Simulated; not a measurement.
**Where V_Cl puts its levels in the gap of CdCl2 (R-3m)**

Aim: at which Fermi levels does V_Cl in CdCl2 (R-3m) change its charge? The model is a cell of 72 host atoms with 1 Cl taken out.

Calculated with an electronic-structure code; place-levels on HSE06 runs: charge-transition levels and formation energies with image-charge correction and potential alignment at the atomic sites.

In doubt: a hybrid run on one k-point (in some of the runs), which bears on gaps, levels and energies.

**1. The structure**

The cell holds 71 atoms: 24 Cd and 47 Cl. Cell: a = 11.461 Å, b = 15.282 Å, c = 13.240 Å, α = 73.2°, β = 73.2°, γ = 60.0°. It derives from CdCl2 (space group R-3m). Nearest the centre at fractional (0.581, 0.436, 0.386): Cd63 at 2.63 Å, Cd57 at 2.63 Å, Cd39 at 2.63 Å, Cl58 at 3.61 Å, Cl40 at 3.61 Å, Cl34 at 3.61 Å, Cl56 at 3.82 Å, Cl38 at 3.82 Å.

Structure file:

```xyz
71
Lattice="-5.7306 9.9257 0.0000 -15.2815 0.0000 0.0000 -3.8204 2.2057 12.4836" Properties=species:S:1:pos:R:3 pbc="T T T"
Cd    0.0000    0.0000    0.0000
Cl   -1.9102    1.1029    1.4263
Cl   -5.7306    3.3086    4.8155
Cd   -1.9102    1.1029    6.2418
Cl   -3.8204    2.2057    7.6681
Cl   -7.6408    4.4114   11.0573
Cd   -3.8204    0.0000    0.0000
Cl   -5.7306    1.1029    1.4263
Cl   -9.5510    3.3086    4.8155
Cd   -5.7306    1.1029    6.2418
Cl   -7.6408    2.2057    7.6681
Cl  -11.4612    4.4114   11.0573
Cd   -7.6408    0.0000    0.0000
Cl   -9.5510    1.1029    1.4263
Cl  -13.3714    3.3086    4.8155
Cd   -9.5510    1.1029    6.2418
Cl  -11.4612    2.2057    7.6681
Cl  -15.2815    4.4114   11.0573
Cd  -11.4612    0.0000    0.0000
Cl  -13.3714    1.1029    1.4263
Cl  -17.1917    3.3086    4.8155
Cd  -13.3714    1.1029    6.2418
Cl  -15.2815    2.2057    7.6681
Cl  -19.1019    4.4114   11.0573
Cd   -1.9102    3.3086    0.0000
Cl   -3.8204    4.4114    1.4263
Cl   -7.6408    6.6171    4.8155
Cd   -3.8204    4.4114    6.2418
Cl   -5.7306    5.5143    7.6681
Cl   -9.5510    7.7200   11.0573
Cd   -5.7306    3.3086    0.0000
Cl   -7.6408    4.4114    1.4263
Cd   -7.6408    4.4114    6.2418
Cl   -9.5510    5.5143    7.6681
Cl  -13.3714    7.7200   11.0573
Cd   -9.5510    3.3086    0.0000
Cl  -11.4612    4.4114    1.4263
Cl  -15.2815    6.6171    4.8155
Cd  -11.4612    4.4114    6.2418
Cl  -13.3714    5.5143    7.6681
Cl  -17.1917    7.7200   11.0573
Cd  -13.3714    3.3086    0.0000
Cl  -15.2815    4.4114    1.4263
Cl  -19.1019    6.6171    4.8155
Cd  -15.2815    4.4114    6.2418
Cl  -17.1917    5.5143    7.6681
Cl  -21.0121    7.7200   11.0573
Cd   -3.8204    6.6171    0.0000
Cl   -5.7306    7.7200    1.4263
Cl   -9.5510    9.9257    4.8155
Cd   -5.7306    7.7200    6.2418
Cl   -7.6408    8.8228    7.6681
Cl  -11.4612   11.0285   11.0573
Cd   -7.6408    6.6171    0.0000
Cl   -9.5510    7.7200    1.4263
Cl  -13.3714    9.9257    4.8155
Cd   -9.5510    7.7200    6.2418
Cl  -11.4612    8.8228    7.6681
Cl  -15.2815   11.0285   11.0573
Cd  -11.4612    6.6171    0.0000
Cl  -13.3714    7.7200    1.4263
Cl  -17.1917    9.9257    4.8155
Cd  -13.3714    7.7200    6.2418
Cl  -15.2815    8.8228    7.6681
Cl  -19.1019   11.0285   11.0573
Cd  -15.2815    6.6171    0.0000
Cl  -17.1917    7.7200    1.4263
Cl  -21.0121    9.9257    4.8155
Cd  -17.1917    7.7200    6.2418
Cl  -19.1019    8.8228    7.6681
Cl  -22.9223   11.0285   11.0573
```

Screening for the image-charge correction: ε∞ = (3.57, 3.57, 2.75), ε0 = (7.89, 7.89, 3.36), computed on the host (DFPT, PBEsol).

The cell's shortest repeat is 11.5 Å.

**2. Charge states**

Levels follow from differences of total energies between charge states, each relaxed by itself.

Each atom starts 0.03 Å or so off its site in a random direction. Forces are taken at the zone centre alone. The cell holds 1 electron more than the neutral one, with a uniform background that keeps it neutral on the whole.

One of the inputs; charge, spin and start change from state to state.

Contents of qm1.relax/input.yaml:

```yaml
crystal:
  lattice:
    - [-1.91019286, 3.30855109, -1.0e-08]
    - [-3.82038572, 0.0, 0.0]
    - [-1.91019286, 1.10285038, 6.24180854]
  atoms:
    - { symbol: Cd, position: [0.0, 0.0, 0.0] }
    - { symbol: Cl, position: [0.257165, 0.257165, 0.228504] }
    - { symbol: Cl, position: [0.742835, 0.742835, 0.771496] }
  supercell: [3, 4, 2]
  defects: [{ vacancy: 32 }]
total_charge: -1
basis:
  ecutwfc: 420
  xc_grid: 2
hamiltonian:
  xc: pbesol
kpoints:
  mp_grid: { grid: [1, 1, 1] }
scf:
  occupations: { method: fixed }
  max_iter: 100
output:
  forces: true
  charged_corrections:
    epsilon: [3.57, 3.57, 2.75]
    static_epsilon: [7.89, 7.89, 3.36]
    defect_position: [0.581791, 0.436343, 0.38194]
relax:
  f_tol: 0.02
  max_steps: 60
  random_displacement: { amplitude: 0.03, seed: 3578 }
checkpoint:
  write: "../qm1.relax.run"
  compress: false
  write_wavefunctions: true
  write_every: 100000
```

Started as:

```console
$ dft run input.yaml --threads 32 --pin off --max-ram 131891MiB --backend cuda --events-out ev --progress --plain --runs-dir out
```

Exact exchange opens the gap and lessens the self-interaction that spreads bound carriers; this run is a single point, since a relaxation would cost many times more.

The run of this state that the levels use, under HSE06:

Contents of qm1.hyb/input.yaml:

```yaml
crystal:
  checkpoint: "../qm1.relax.run"
  host: checkpoint
total_charge: -1
basis:
  ecutwfc: 420
  xc_grid: 2
hamiltonian:
  xc: hse06
kpoints:
  mp_grid: { grid: [1, 1, 1] }
scf:
  occupations: { method: fixed }
  max_iter: 100
output:
  forces: true
  charged_corrections:
    epsilon: [3.57, 3.57, 2.75]
    static_epsilon: [7.89, 7.89, 3.36]
    defect_position: [0.581791, 0.436343, 0.38194]
  eigenvalues: true
  eigenstates: { localisation: true }
checkpoint:
  read: "../qm1.relax.run"
  write: "../qm1.hyb.run"
  compress: false
  write_wavefunctions: false
  write_every: 100000
```

Relaxations under PBEsol at the zone centre alone; times on 1 × NVIDIA GB200 with 32 threads of Arm Neoverse V2, shared host:

```csv
charge,moment (μB),occupations,outcome,steps,largest displacement against the far atoms (Å),time
−1,0,fixed,converged,19,1.10,11 s
0,1,fixed,converged,5,0.10,5.4 s
+1,0,fixed,converged,7,0.36,4.7 s
```

Single points under HSE06 at the zone centre alone; times on 1 × NVIDIA GB200 with 32 threads of Arm Neoverse V2, shared host:

```csv
charge,moment (μB),occupations,outcome,time
−1,0,fixed,converged,10 s
0,1,fixed,converged,22 s
+1,0,fixed,converged,8.4 s
```

Distances (Å) from the ideal centre to the nearest atoms after relaxation with PBEsol:

```csv
charge,moment (μB),1.,2.,3.,4.,5.,6.
−1,0,Cd 1.56,Cd 2.29,Cd 2.30,Cl 3.70,Cl 3.70,Cl 3.71
0,1,Cd 2.57,Cd 2.61,Cd 2.62,Cl 3.67,Cl 3.68,Cl 3.69
+1,0,Cd 2.93,Cd 2.94,Cd 2.98,Cl 3.48,Cl 3.48,Cl 3.49
```

**3. place-levels, PBEsol, the zone centre alone**

Contents of levels.relax.yaml:

```yaml
host:
  run: host.relax.run
states: [qm1.relax.run, q0_M1.relax.run, qp1.relax.run]
chemical_potentials:
  Cl:
    energy: -1060.711994
    dataset: "<sha256 of the dataset>"
```

Started as:

```console
$ dft place-levels levels.relax.yaml -- --threads 32 --pin off --max-ram 131891MiB
```

Numbers of over 12 decimals in the logs are rounded to 6 here.

The program printed:

```text
(+1/0) 3.060 eV above the valence edge, 0.555 eV under the conduction edge; not on the lower envelope
(0/-1) 2.561 eV above the valence edge, 1.054 eV under the conduction edge; not on the lower envelope
(+1/-1) 2.810 eV above the valence edge, 0.805 eV under the conduction edge: charges between them are lowest nowhere
formation energy of charge +1: +0.246 eV with the Fermi level at the valence edge
formation energy of charge 0: +3.305 eV with the Fermi level at the valence edge
formation energy of charge -1: +5.866 eV with the Fermi level at the valence edge
  edges by pbesol, gap 3.615 eV; the host is sampled to repeats of 11.46 Å
[... the lines on each state left out ...]
```

Elapsed: 0.09 s, on 32 threads of Arm Neoverse V2, shared host.

Under PBEsol the gap is 3.61 eV, (+1/0) 3.06, (0/−1) 2.56 eV; the steps are inverted, so the lowest state changes at (+1/−1) 2.81 eV.

**4. A changed set-up**

In this try the input is made faulty on purpose, to show what that does.

A choice is tested by changing it alone.

levels.relax.try.yaml is levels.relax.yaml with these lines changed:

```diff
+epsilon: 1.0001
+static_epsilon: 1.0001
```

Started as:

```console
$ dft place-levels levels.relax.try.yaml -- --threads 32 --pin off --max-ram 131891MiB
```

The program printed:

```text
(+1/0) 2.090 eV above the valence edge, 1.525 eV under the conduction edge
(0/-1) 3.537 eV above the valence edge, 0.078 eV under the conduction edge
formation energy of charge +1: +1.215 eV with the Fermi level at the valence edge
formation energy of charge 0: +3.305 eV with the Fermi level at the valence edge
formation energy of charge -1: +6.842 eV with the Fermi level at the valence edge
  edges by pbesol, gap 3.615 eV; the host is sampled to repeats of 11.46 Å
[... the lines on each state left out ...]
```

The job ended after 0.09 s (32 threads of Arm Neoverse V2, shared host).

The change: no screening of the image charge.

Levels in eV above the valence top; the changed ones are not the defect's:

```csv
,gap (eV),(+1/0),(0/−1)
changed,3.61,2.09,3.54
as set up,3.61,3.06,2.56
```

The largest shift is 0.98 eV.

**5. Levels against the band edges, PBEsol, a 2×2×2 shifted mesh**

The relaxed structure is kept and the sampling changed to a 2×2×2 shifted mesh.

qm1.semi/input.yaml, as its differences from qm1.hyb/input.yaml of step 2:

```diff
@@ -8,5 +8,5 @@
 hamiltonian:
-  xc: hse06
+  xc: pbesol
 kpoints:
-  mp_grid: { grid: [1, 1, 1] }
+  mp_grid: { grid: [2, 2, 2], shift: [0.5, 0.5, 0.5] }
 scf:
@@ -24,3 +24,3 @@
   read: "../qm1.relax.run"
-  write: "../qm1.hyb.run"
+  write: "../qm1.semi.run"
   compress: false
```

Run time: 4.5 s. Hardware: 1 × NVIDIA GB200 with 32 threads; peak memory 2.7 GiB.

Contents of levels.semi.yaml:

```yaml
host:
  run: host.semi.run
states: [qm1.semi.run, q0_M1.semi.run, qp1.semi.run]
geometry_from:
  qm1.semi.run: qm1.relax.run
  q0_M1.semi.run: q0_M1.relax.run
  qp1.semi.run: qp1.relax.run
  host.semi.run: host.relax.run
chemical_potentials:
  Cl:
    energy: -1060.711994
    dataset: "<sha256 of the dataset>"
```

Started as:

```console
$ dft place-levels levels.semi.yaml -- --threads 32 --pin off --max-ram 131891MiB
```

The program printed:

```text
[...]
formation energy of charge +1: +0.264 eV with the Fermi level at the valence edge
formation energy of charge 0: +3.436 eV with the Fermi level at the valence edge
formation energy of charge -1: +6.016 eV with the Fermi level at the valence edge
  edges by pbesol, gap 3.620 eV; the host is sampled to repeats of 27.55 Å
[... the lines on each state left out ...]
```

The job ended after 0.18 s (32 threads).

Under PBEsol the gap is 3.62 eV, (+1/0) 3.17, (0/−1) 2.58 eV; the steps are inverted, so the lowest state changes at (+1/−1) 2.88 eV.

**6. Placing the levels, HSE06**

A charged cell interacts with its images and the background, and its potential has another zero than the host's. place-levels removes the first by a point-charge model, screened by the static dielectric constant since the ions have relaxed around the charge, and the second by comparing potentials at atoms far from the defect.

The host is a run of the defect-free crystal in the same cutoffs, grids and k-points, so that basis and sampling errors cancel in part in the differences. The host is run in a cell of 9 atoms on a matching mesh. Its band edges are searched through the zone by a band path, so the gap is smaller than, or equal to, that on the mesh. Chemical potentials are energies per atom of Cl (Cl2 molecule), run with the same functional and cutoff.

Contents of levels.hyb.yaml:

```yaml
host:
  run: host.hyb.run
states: [qm1.hyb.run, q0_M1.hyb.run, qp1.hyb.run]
geometry_from:
  qm1.hyb.run: qm1.relax.run
  q0_M1.hyb.run: q0_M1.relax.run
  qp1.hyb.run: qp1.relax.run
  host.hyb.run: host.relax.run
chemical_potentials:
  Cl:
    energy: -1080.061835
    dataset: "<sha256 of the dataset>"
```

Started as:

```console
$ dft place-levels levels.hyb.yaml -- --threads 32 --pin off --max-ram 131891MiB
```

The program printed:

```text
[... repeated set-up lines and file paths are left out, and long positions are rounded to six places ...]
[...]
formation energy of charge +1: -0.619 eV with the Fermi level at the valence edge
formation energy of charge 0: +3.432 eV with the Fermi level at the valence edge
formation energy of charge -1: +6.860 eV with the Fermi level at the valence edge
  edges by hse06, gap 5.149 eV; the host is sampled to repeats of 11.46 Å
  the defect's cells are sampled to repeats of 11.46 Å, like sampling
  charge +1: -249049.6387 eV with its correction of +0.147 eV, at epsilon [7.89, 7.89, 3.36], aligned at sites: -0.1103 eV, mean over 46 atomic sites at or beyond 5.73 Å from the host's site at [0.5809, 0.4357, 0.3857] by the defect at [0.5818, 0.4363, [...]
  charge 0: +0.000 eV for its dipole among its images, +0.000 omitted
  charge -1: -249037.7033 eV with its correction of +0.351 eV, at epsilon [7.89, 7.89, 3.36], aligned at sites: -0.0937 eV, mean over 46 atomic sites at or beyond 5.73 Å from the host's site at [0.5809, 0.4357, 0.3857] by the defect at [0.5818, 0.4363, [...]
  of the host: a hybrid's levels can ripple along a path where its exchange mesh is coarse, and an extremum then takes the crest, of which none of its warnings tells: converge the edges in the exchange mesh (kpoints.mp_grid)
  of states[2] (qp1.hyb.run): how wide its charge is, is not read beside other atoms or cores, and a band state would take no correction. [...]
  of states[1] (q0_M1.hyb.run): its only k-point is the zone centre, where a defect's energies can be off by tenths of an eV or more: see "From the zone centre to a mesh" in the quickstart; [...]
  of states[0] (qm1.hyb.run): how wide its charge is, is not read beside other atoms or cores, and a band state would take no correction. [...]
```

The job ended after 0.18 s (32 threads).

Under HSE06 the gap is 5.15 eV, (+1/0) 4.05, (0/−1) 3.43 eV; the steps are inverted, so the lowest state changes at (+1/−1) 3.74 eV; the stage before (PBEsol, at other k-points) gave a gap of 3.62 eV and levels within 0.88 eV of these.

Levels between the charges placed, in eV above the valence top:

```csv
,gap (eV),(+1/0),(0/−1)
HSE06,5.15,4.05,3.43
```

Corrections by state:

```csv
charge,moment (μB),image terms and alignment (eV),band filling (eV),ε used,"over the lowest of its charge, as the program ranks them, band filling apart (eV)"
+1,0.0,0.147,-,"principal values (3.36, 7.89, 7.89)",0.000
0,1.0,0.000,-,-,0.000
−1,0.0,0.351,-,"principal values (3.36, 7.89, 7.89)",0.000
```

From the program's caveats on the states, each cut to its opening words:

- charge +1, −1: how wide its charge is, is not read beside other atoms or cores, and a band state would take no correction
- charge +1, 0 (1 μB), −1: its only k-point is the zone centre, where a defect's energies can be off by tenths of an eV or more
- charge +1: its alignment with the host at atomic sites is doubtful: the mean over the far sites moves by -0.1314 eV from their farther parts to their nearer, more than [...]
- charge +1: its displacements don't fall off away from the defect: farther atoms stand 0.025 Å off the host's places
- charge 0 (1 μB): its displacements don't fall off away from the defect: farther atoms stand 0.018 Å off the host's places
- charge 0 (1 μB): flagged: stability check not made
- charge −1: its alignment with the host at atomic sites is doubtful: the mean over the far sites moves by +0.1436 eV from their farther parts to their nearer, more than [...]

Chemical potentials of the elements' reference phases, run alike. Formation energies (elemental references), with the Fermi level at the valence top and at the conduction bottom (gap 5.15 eV):

```csv
charge,at valence top (eV),at conduction bottom (eV),correction included (eV)
+1,-0.62,4.53,0.15
0,3.43,3.43,0.00
−1,6.86,1.71,0.35
```

Fermi level (eV), lowest formation energy (eV) and a bar from the least value:
```
     0.00      -0.62 
     0.47      -0.15 ####
     0.94       0.32 ########
     1.40       0.78 ###########
     1.87       1.25 ###############
     2.34       1.72 ###################
     2.81       2.19 #######################
     3.28       2.66 ##########################
     3.75       3.11 ##############################
     4.21       2.65 ##########################
     4.68       2.18 ######################
     5.15       1.71 ###################
```

**7. A changed set-up**

In this try the input is made faulty on purpose, to show what that does.

A choice is tested by changing it alone.

levels.hyb.try.yaml is levels.hyb.yaml with these lines changed:

```diff
+epsilon: 1.0001
+static_epsilon: 1.0001
```

Started as:

```console
$ dft place-levels levels.hyb.try.yaml -- --threads 32 --pin off --max-ram 131891MiB
```

The program printed:

```text
(+1/0) 3.081 eV above the valence edge, 2.068 eV under the conduction edge
(0/-1) 4.406 eV above the valence edge, 0.743 eV under the conduction edge
formation energy of charge +1: +0.350 eV with the Fermi level at the valence edge
formation energy of charge 0: +3.432 eV with the Fermi level at the valence edge
formation energy of charge -1: +7.838 eV with the Fermi level at the valence edge
  edges by hse06, gap 5.149 eV; the host is sampled to repeats of 11.46 Å
[... the lines on each state left out ...]
```

The job ended after 0.16 s (32 threads of Arm Neoverse V2, shared host).

The change: no screening of the image charge.

Levels in eV above the valence top; the changed ones are not the defect's:

```csv
,gap (eV),(+1/0),(0/−1)
changed,5.15,3.08,4.41
as set up,5.15,4.05,3.43
```

The largest shift is 0.98 eV.

**8. Side by side**

Levels between neighbouring charges, in eV above each run's own valence top:

```csv
,gap (eV),(+1/0),(0/−1),GPU time a state at this stage (restarts are quicker than cold starts)
"PBEsol, zone centre alone (relaxations)",3.61,3.06,2.56,6.9 s
"PBEsol, 2×2×2 shifted mesh",3.62,3.17,2.58,6 s
"HSE06 on PBEsol structures, zone centre alone",5.15,4.05,3.43,13 s
```

**9. Results**

```
gap of the host                                                             : 5.15 eV (HSE06)
level (plus 1/0)                                                            : 4.05 eV above the valence top, not a change between lowest states
level (0/minus 1)                                                           : 3.43 eV above the valence top, not a change between lowest states
level (plus 1/minus 1)                                                      : 3.74 eV above the valence top
lowest of the charges placed, just above the valence top (0.02 eV)          : +1
lowest of the charges placed, just below the conduction bottom (0.02 eV)    : −1
lowest formation energy at mid-gap of the charges run, elemental references : 1.96 eV
```

Of the charges placed (−1, 0 and +1), the lowest changes at 3.74 eV (+1/−1) above the valence top, in a gap of 5.15 eV. (+1/−1) passes over charge 0, which lies 0.31 eV above the two there; a lower structure or spin state of it, if missed, would change that. Charges above +1 and below −1 were not placed, so these runs say nothing of levels that involve them. States placed: +1 at 0 μB; 0 at 1 μB; −1 at 0 μB. Other spin states or structures, where not listed, weren't placed. Under PBEsol, the change of sampling (the zone centre alone against a 2×2×2 shifted mesh) moves a level by 0.11 eV, which is the scale of doubt on levels at the coarser sampling. The program doubts the alignment of potentials for at least one state, a sign that the cell is small. Keep in mind: sampling at the zone centre alone can move energies of charged and open-shell states by tenths of an eV or more in cells of this size; where a gas molecule sets a chemical potential or the host's formation energy, its binding is uncorrected; spin–orbit coupling, which can matter with heavy atoms, is left out; the structures are those of PBEsol; force components of up to 0.21 eV/Å remain in a run at the final settings.

[Logs are printed without paths, hosts, clocks, repeated set-up lines and the standing remarks that a program may print on its own settings, such as how far it seeks lower states.]

[Hosts, paths, dates, database ids (printed as entryN), source tags and the programs' standing remarks are cut or masked in the printed files.]

[Where a table of states has a column of steps, it counts the stored structures, which are thinned; the runs took as many ionic steps or more.]

[A defect's name tells the site on which it was built; relaxed atoms can leave that site.]

[For some hosts the program warned that the k-mesh of the response run may be too coarse for force constants and the static dielectric constant; such warnings are not shown here.]
